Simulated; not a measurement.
# TiO2 (Anatase, I4_1/amd): free strain along c against strain, fitted and tested on a withheld row

System: TiO2 (Anatase, I4_1/amd), 4 O and 2 Ti in the cell. From the study “TiO2 (Anatase, I4_1/amd): modes against biaxial strain in the (001) plane, that of a and b”.

Method: DFT LDA, scalar-relativistic, plane waves, PAW; PAW set soft_1. Settings shared by all rows: cutoff 420 eV. The PAW files were made for PBE; the program adapts parts of them to the functional of the run, but their partial waves stay those of PBE, an approximation that was not tested in this session. Only the zone centre was solved, so an instability at another wavevector cannot show here.

Stress is positive in compression; energies are extrapolated to zero smearing, and E0 is that at rest; the axis is the normal of the plane; the edges not held and the atoms are relaxed in each cell.

The table, with one value held back:

| strain (%) | free strain along c (%) |
| --- | --- |
| -4 | 7.01 |
| -3 | 5.19 |
| -2 | 3.39 |
| -1 | ? |
| 0 | 0.00 |
| 1 | -1.51 |
| 2 | -2.84 |
| 3 | -4.02 |
| 4 | -5.04 |

Choose a law, fit it, and give the withheld free strain along c (strain = -1 %).

**Law.** A free edge answers a strain in proportion at first, so a cubic holds the ratio and its change. In symbols, y = c0 + c1 x + c2 x² + c3 x³, both in %, with free strain along c in %.

**Fit.** Least squares on 8 rows gives c0 = 0.017425, c1 = -1.5758, c2 = 0.061221 and c3 = 0.0043778.

| strain (%) | computed | fit | computed − fit |
| --- | --- | --- | --- |
| -4 | 7.01 | 7.020 | -0.010 |
| -3 | 5.19 | 5.178 | 0.012 |
| -2 | 3.39 | 3.379 | 0.011 |
| 0 | 0.00 | 0.017 | -0.017 |
| 1 | -1.51 | -1.493 | -0.017 |
| 2 | -2.84 | -2.854 | 0.014 |
| 3 | -4.02 | -4.041 | 0.021 |
| 4 | -5.04 | -5.026 | -0.014 |

At zero strain the ratio is −c1 = 1.58, the biaxial relaxation ratio of this plane.

**Prediction.** At strain = -1 % the law predicts 1.650 %. The computed value is 1.65 %, within one unit of its last digit of the prediction. The row lies between fitted rows, so this is an interpolation. The miss is of the size of the rounding of the printed values.

Measured cost of this study's runs, whether or not they are used above (LDA, TiO2, 6 atoms, cutoff 420 eV), all on 8 threads of Intel Xeon 6975P-C (Granite Rapids), shared host:

| run | k-mesh | runs | wall time |
| --- | --- | --- | --- |
| cell relaxation | 10×10×10 | 1 | 10 s |
| cell relaxation | 12×12×12 | 9 | 3.9 to 15 s each |
| DFPT phonons | 12×12×12 | 9 | 2.4 to 3.4 min each |

[Hosts, paths, dates, database ids (printed as entryN), source tags and the programs' standing remarks are cut or masked in the printed files.]
